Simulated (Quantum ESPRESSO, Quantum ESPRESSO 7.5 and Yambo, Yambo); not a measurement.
# ZrS2 (P-3m1): Bethe-Salpeter spectra with Yambo

Wanted: excitons and ε₂ of ZrS2 (P-3m1), with cost.

Method: PBE and many-body steps on it, plane waves, in Quantum ESPRESSO 7.5 and Yambo 5.3.0.

**1. Starting point**

It takes space group P-3m1 (No. 164, trigonal). The conventional cell has a = 3.691 Å, b = 3.691 Å, c = 6.041 Å, α = 90.00°, β = 90.00°, γ = 120.00°. Zr has 6 S at 2.57 Å nearest. Nearest to S lie 3 Zr at 2.57 Å. Farther neighbours and most contacts between anions are not listed.

Coordinates:

```cif
data_structure
_symmetry_space_group_name_H-M 'P 1'
_symmetry_Int_Tables_number 1
_cell_length_a 3.6914
_cell_length_b 3.6914
_cell_length_c 6.0411
_cell_angle_alpha 90.000
_cell_angle_beta 90.000
_cell_angle_gamma 120.000
_cell_volume 71.29
loop_
_atom_site_label
_atom_site_type_symbol
_atom_site_fract_x
_atom_site_fract_y
_atom_site_fract_z
_atom_site_occupancy
Zr1 Zr 0.00000 0.00000 0.00000 1
S2 S 0.66667 0.33333 0.76209 1
S3 S 0.33333 0.66667 0.23791 1
```

The cell and positions are those that the Materials Project relaxed with its own functionals (PBE, PBE+U or r2SCAN), kept fixed.

**2. Empty states on the mesh, 6×6×4 mesh, 117 bands**

This step: Quantum ESPRESSO 7.5; DFT, PBE, plane waves, norm-conserving pseudopotentials.

The sums over transitions need many empty states on a uniform mesh; this step solves for them.

Input file pw.in:

```
&control
  calculation = 'nscf'
  prefix = 'x'
  outdir = 'o'
  pseudo_dir = 'pseudo'
/
&system
  ibrav = 0
  nat = 3
  ntyp = 2
  ecutwfc = 58.0
  nbnd = 117
  force_symmorphic = .true.
/
&electrons
  conv_thr = 1e-9
  electron_maxstep = 80
  diago_full_acc = .true.
  diago_thr_init = 5e-6
/
ATOMIC_SPECIES
  Zr 91.224 Zr.upf
  S 32.06 S.upf
CELL_PARAMETERS angstrom
  3.6913825498 0.0000000000 0.0000000000
  -1.8456912749 3.1968310632 0.0000000000
  0.0000000000 0.0000000000 6.0410770100
ATOMIC_POSITIONS crystal
  Zr 0.0000000000 0.0000000000 0.0000000000
  S 0.6666666667 0.3333333333 0.7620900300
  S 0.3333333333 0.6666666667 0.2379099700
K_POINTS automatic
  6 6 4 0 0 0
```

Run with:

```sh
$ OMP_NUM_THREADS=1 mpirun -n 4 pw.x -nk 4 -in pw.in > pw.out
```

Output:

```text
Program PWSCF v.7.5 starts

     This program is part of the open-source Quantum ESPRESSO suite
     for quantum simulation of materials; please cite
         "P. Giannozzi et al., J. Phys.:Condens. Matter 21 395502 (2009);
         "P. Giannozzi et al., J. Phys.:Condens. Matter 29 465901 (2017);
         "P. Giannozzi et al., J. Chem. Phys. 152 154105 (2020);
     in publications or presentations arising from this work. More details at

     Atomic positions and unit cell read from directory:
     o/x.save/

     Message from routine setup:
[...]
52.2101  52.2101  52.7118  52.8142  52.8142  53.5921  53.8498  55.7779
     [... 3 further rows ...]
    65.2624  65.5063  66.0824  66.0824  66.3931  67.1798  68.7208  68.7208
    69.0544  70.2026  70.7232  70.7232  71.1454

          k = 0.0000 0.1925 0.0000 (  3585 PWs)   bands (ev):

     [... further k-points ...]

     highest occupied, lowest unoccupied level (ev):     6.4410    7.5104

     XML data file, pseudopotentials, collected wavefunctions

=------------------------------------------------------------------------------=
   JOB DONE.
=------------------------------------------------------------------------------=
```

The job ended after 22 s (4 MPI ranks of Arm Neoverse V1, shared host; peak memory 0.34 GiB).

This step gave:

```yaml
gap: 1.069 eV
k_of_the_valence_top: 0, 0, 0
k_of_the_conduction_bottom: 0, -0.5, -0.5
least_direct_gap: 1.628 eV
k_points_computed: 24
lowest_point_of_the_top_converged_band_above_the_valence_top: 64.7044 eV
```

On this mesh the gap is 1.069 eV.

The density comes from a self-consistent run that is not shown.

**3. Conversion and set-up**

This step: Yambo 5.3.0; conversion and set-up on PBE, plane waves, norm-conserving pseudopotentials.

The states are converted to the many-body program's format and the q mesh is built.

Run with:

```sh
$ (cd o/x.save; p2y > p2y.log; mv SAVE ../..); yambo > setup.log
```

Output:

```text
 Yambo, version 5.3.0

 [02] CORE Variables Setup
 =========================

  [02.01] Unit cells
  ==================

  Cell kind             :  HCP
  Atoms in the cell     :  Zr  S
  number of Zr atoms    :  1
  number of S  atoms    :  2

  List of atomic masses
  Mass of Zr    :  91.22400
  Mass of S     :  32.06000

  List of atomic coordinates    : [cc]
  Zr1       :  0.000000  0.000000  0.000000  order 1
  S1       :  3.487851  2.013712  8.700005  order 2
  S2       : -0.34879E-09   4.0274       2.7160      order 3

[...]
Q [ 1]         [rlu]:  0.000000  0.000000  0.000000
 Q [ 2]         [rlu]:  0.000000  0.000000  0.250000
 Q [ 3]         [rlu]:  0.000000  0.000000 -0.500000
[...]
Q [ 8]         [rlu]: -0.18989E-17  0.33333      0.25000
 Q [ 9]         [rlu]: -0.18989E-17  0.33333     -0.50000
 Q [10]         [rlu]:  0.28483E-17 -0.50000       0.0000
     [... 12 further rows ...]
 Q [23]         [rlu]: -0.18989E-17  0.33333     -0.25000
 Q [24]         [rlu]: -0.166667  0.500000 -0.250000

  [03.01] X indexes
  =================

   [03.01.01] Sigma indexes
   ========================

 [06] Game Over & Game summary
```

**4. Screening and self-energy, 6×6×4 mesh, 117 bands, screening to 122.5 eV**

G0W0 replaces the xc potential by the self-energy, built once from these orbitals. Only a window of levels is corrected, while the sums run over the empty bands that the input names.

This step: G0W0 on PBE, plane waves, norm-conserving pseudopotentials.

Input file gw1.in:

```
HF_and_locXC
gw0
dyson
ppa
em1d
rim_cut
RandQpts= 1000000
RandGvec= 1 RL
EXXRLvcs= 58 Ry
VXCRLvcs= 232 Ry
Chimod= "HARTREE"
% BndsRnXp
 1 | 117 |
%
NGsBlkXp= 9 Ry
% LongDrXp
 1 | 1 | 1 |
%
% GbndRnge
 1 | 117 |
%
DysSolver= "n"
ExtendOut
PPAPntXp= 27.21138 eV
% QPkrange
 1 | 1 | 11 | 14 |
 12 | 12 | 11 | 14 |
%
```

Run with:

```sh
$ OMP_NUM_THREADS=1 mpirun -n 4 yambo -F gw1.in -J gw1 -C gw1 > gw1.log
```

Output:

```text
 Yambo, version 5.3.0

 [02] CORE Variables Setup
 =========================

  [... cell, symmetries and grids as in the set-up ...]

  [02.05] Energies & Occupations
  ==============================

  [X] === General ===
  [X] Electronic Temperature                        :  0.000000  0.000000 [eV K]
  [X] Bosonic    Temperature                        :  0.000000  0.000000 [eV K]
  [X] Finite Temperature mode                       : no
  [X] El. density                                   :  0.33666E+24 [cm-3]
[...]
QP @ state[ 1 ] b range                          :  11  14
   QP @ state[ 2 ] K range                          :  12  12
   QP @ state[ 2 ] b range                          :  11  14
   GF energies kind                                 : Perdew, Burke & Ernzerhof(X)+Perdew, Burke & Ernzerhof(C)
   GF WF`s kind                                     : Perdew, Burke & Ernzerhof(X)+Perdew, Burke & Ernzerhof(C)
   Xs energies kind                                 : Perdew, Burke & Ernzerhof(X)+Perdew, Burke & Ernzerhof(C)
   Xs WF`s kind                                     : Perdew, Burke & Ernzerhof(X)+Perdew, Burke & Ernzerhof(C)

 [11] Game Over & Game summary
```

This step gave:

```yaml
g0w0_gap_on_the_points_computed: 2.126 eV
starting_gap_on_the_mesh: 1.069 eV
k_of_the_valence_top: 0, 0, 0
k_of_the_conduction_bottom: 0, -0.5, -0.5
least_direct_g0w0_gap_on_the_computed_points: 2.881 eV
```

The gap on the mesh goes from 1.07 eV to 2.13 eV, a correction of +1.06 eV.

The gap opens by 1.056 eV; the next steps shift the empty bands rigidly by 1.254 eV, the correction at the start's least direct gap. The exciton steps add spin-orbit coupling, which this shift does not hold.

**5. Empty states on the mesh, 6×6×4 mesh, 56 bands**

This step: Quantum ESPRESSO 7.5; DFT, PBE with spin-orbit coupling, plane waves, norm-conserving pseudopotentials.

Changes to pw.in since step 2:

```diff
@@ -11,4 +11,6 @@
   ecutwfc = 58.0
-  nbnd = 117
+  nbnd = 56
   force_symmorphic = .true.
+  noncolin = .true.
+  lspinorb = .true.
 /
```

Run with:

```sh
$ OMP_NUM_THREADS=1 mpirun -n 4 pw.x -nk 4 -in pw.in > pw.out
```

Output:

```text
[banner, memory and clock lines left out]
Program PWSCF v.7.5 starts

     Atomic positions and unit cell read from directory:
     o/x.save/

     Message from routine setup:
     using ibrav=0 with symmetry is DISCOURAGED, use correct ibrav instead

     G-vector sticks info

     bravais-lattice index     =            0
     lattice parameter (alat)  =       6.9757  a.u.
     unit-cell volume          =     481.0827 (a.u.)^3
     number of atoms/cell      =            3
     number of atomic types    =            2
     number of electrons       =        24.00
[...]
3.7239   3.7239   6.3333   6.3333   6.4452   6.4452   6.4686   6.4686
[...]
k = 0.0000 0.0000 0.1528 (  3598 PWs)   bands (ev):

[...]
k = 0.0000 0.0000-0.3055 (  3616 PWs)   bands (ev):

[...]
16.1515  16.1515  16.2666  16.2666  18.8298  18.8298  19.2288  19.2288
    19.2386  19.2386  19.9098  19.9098  19.9281  19.9281  20.1294  20.1294

          k = 0.0000 0.1925 0.0000 (  3585 PWs)   bands (ev):

     [... further k-points ...]

     highest occupied, lowest unoccupied level (ev):     6.4686    7.5134

     XML data file, pseudopotentials, collected wavefunctions
```

Elapsed: 22 s, on 4 MPI ranks; peak memory 0.37 GiB; 87 s of CPU time.

Numbers from this step:

| Item | Value |
| --- | --- |
| gap | 1.045 eV |
| k of the valence top | 0, 0, 0 |
| k of the conduction bottom | 0, -0.5, -0.5 |
| least direct gap | 1.600 eV |
| k points computed | 24 |
| lowest point of the top converged band, above the valence top | 13.66 eV |

On this mesh the gap is 1.045 eV.

The density comes from a self-consistent run that is not shown, made with spin-orbit coupling and fully relativistic files.

**6. Conversion and set-up**

This step: Yambo 5.3.0; conversion and set-up on PBE with spin-orbit coupling, plane waves, norm-conserving pseudopotentials.

Run with:

```sh
$ (cd o/x.save; p2y > p2y.log; mv SAVE ../..); yambo > setup.log
```

Output:

```text
 Yambo, version 5.3.0

 [02] CORE Variables Setup
 =========================

  [02.01] Unit cells
  ==================

  Cell kind             :  HCP
  Atoms in the cell     :  Zr  S
  number of Zr atoms    :  1
  number of S  atoms    :  2

  List of atomic masses
  Mass of Zr    :  91.22400
  Mass of S     :  32.06000

  List of atomic coordinates    : [cc]
  Zr1       :  0.000000  0.000000  0.000000  order 1
  S1       :  3.487851  2.013712  8.700005  order 2
  S2       : -0.34879E-09   4.0274       2.7160      order 3

[...]
Q [ 1]         [rlu]:  0.000000  0.000000  0.000000
 Q [ 2]         [rlu]:  0.000000  0.000000  0.250000
 Q [ 3]         [rlu]:  0.000000  0.000000 -0.500000
[...]
Q [ 8]         [rlu]: -0.18989E-17  0.33333      0.25000
 Q [ 9]         [rlu]: -0.18989E-17  0.33333     -0.50000
 Q [10]         [rlu]:  0.28483E-17 -0.50000       0.0000
     [... 12 further rows ...]
 Q [23]         [rlu]: -0.18989E-17  0.33333     -0.25000
 Q [24]         [rlu]: -0.166667  0.500000 -0.250000

  [03.01] X indexes
  =================

   [03.01.01] Sigma indexes
   ========================

 [06] Game Over & Game summary
```

(Part 1 of 2 ends here.)

[Paths, hosts, dates, memory and timing lines, banners, echoed tables and standing remarks are left out of the program output.]

[Logs are printed without paths, hosts, clocks, repeated set-up lines and the standing remarks that a program may print on its own settings, such as how far it seeks lower states.]

[Runs of the session that timed out or met a known fault of the program may be left out.]

[Hosts, paths, dates, database ids (printed as entryN), source tags and the programs' standing remarks are cut or masked in the printed files.]
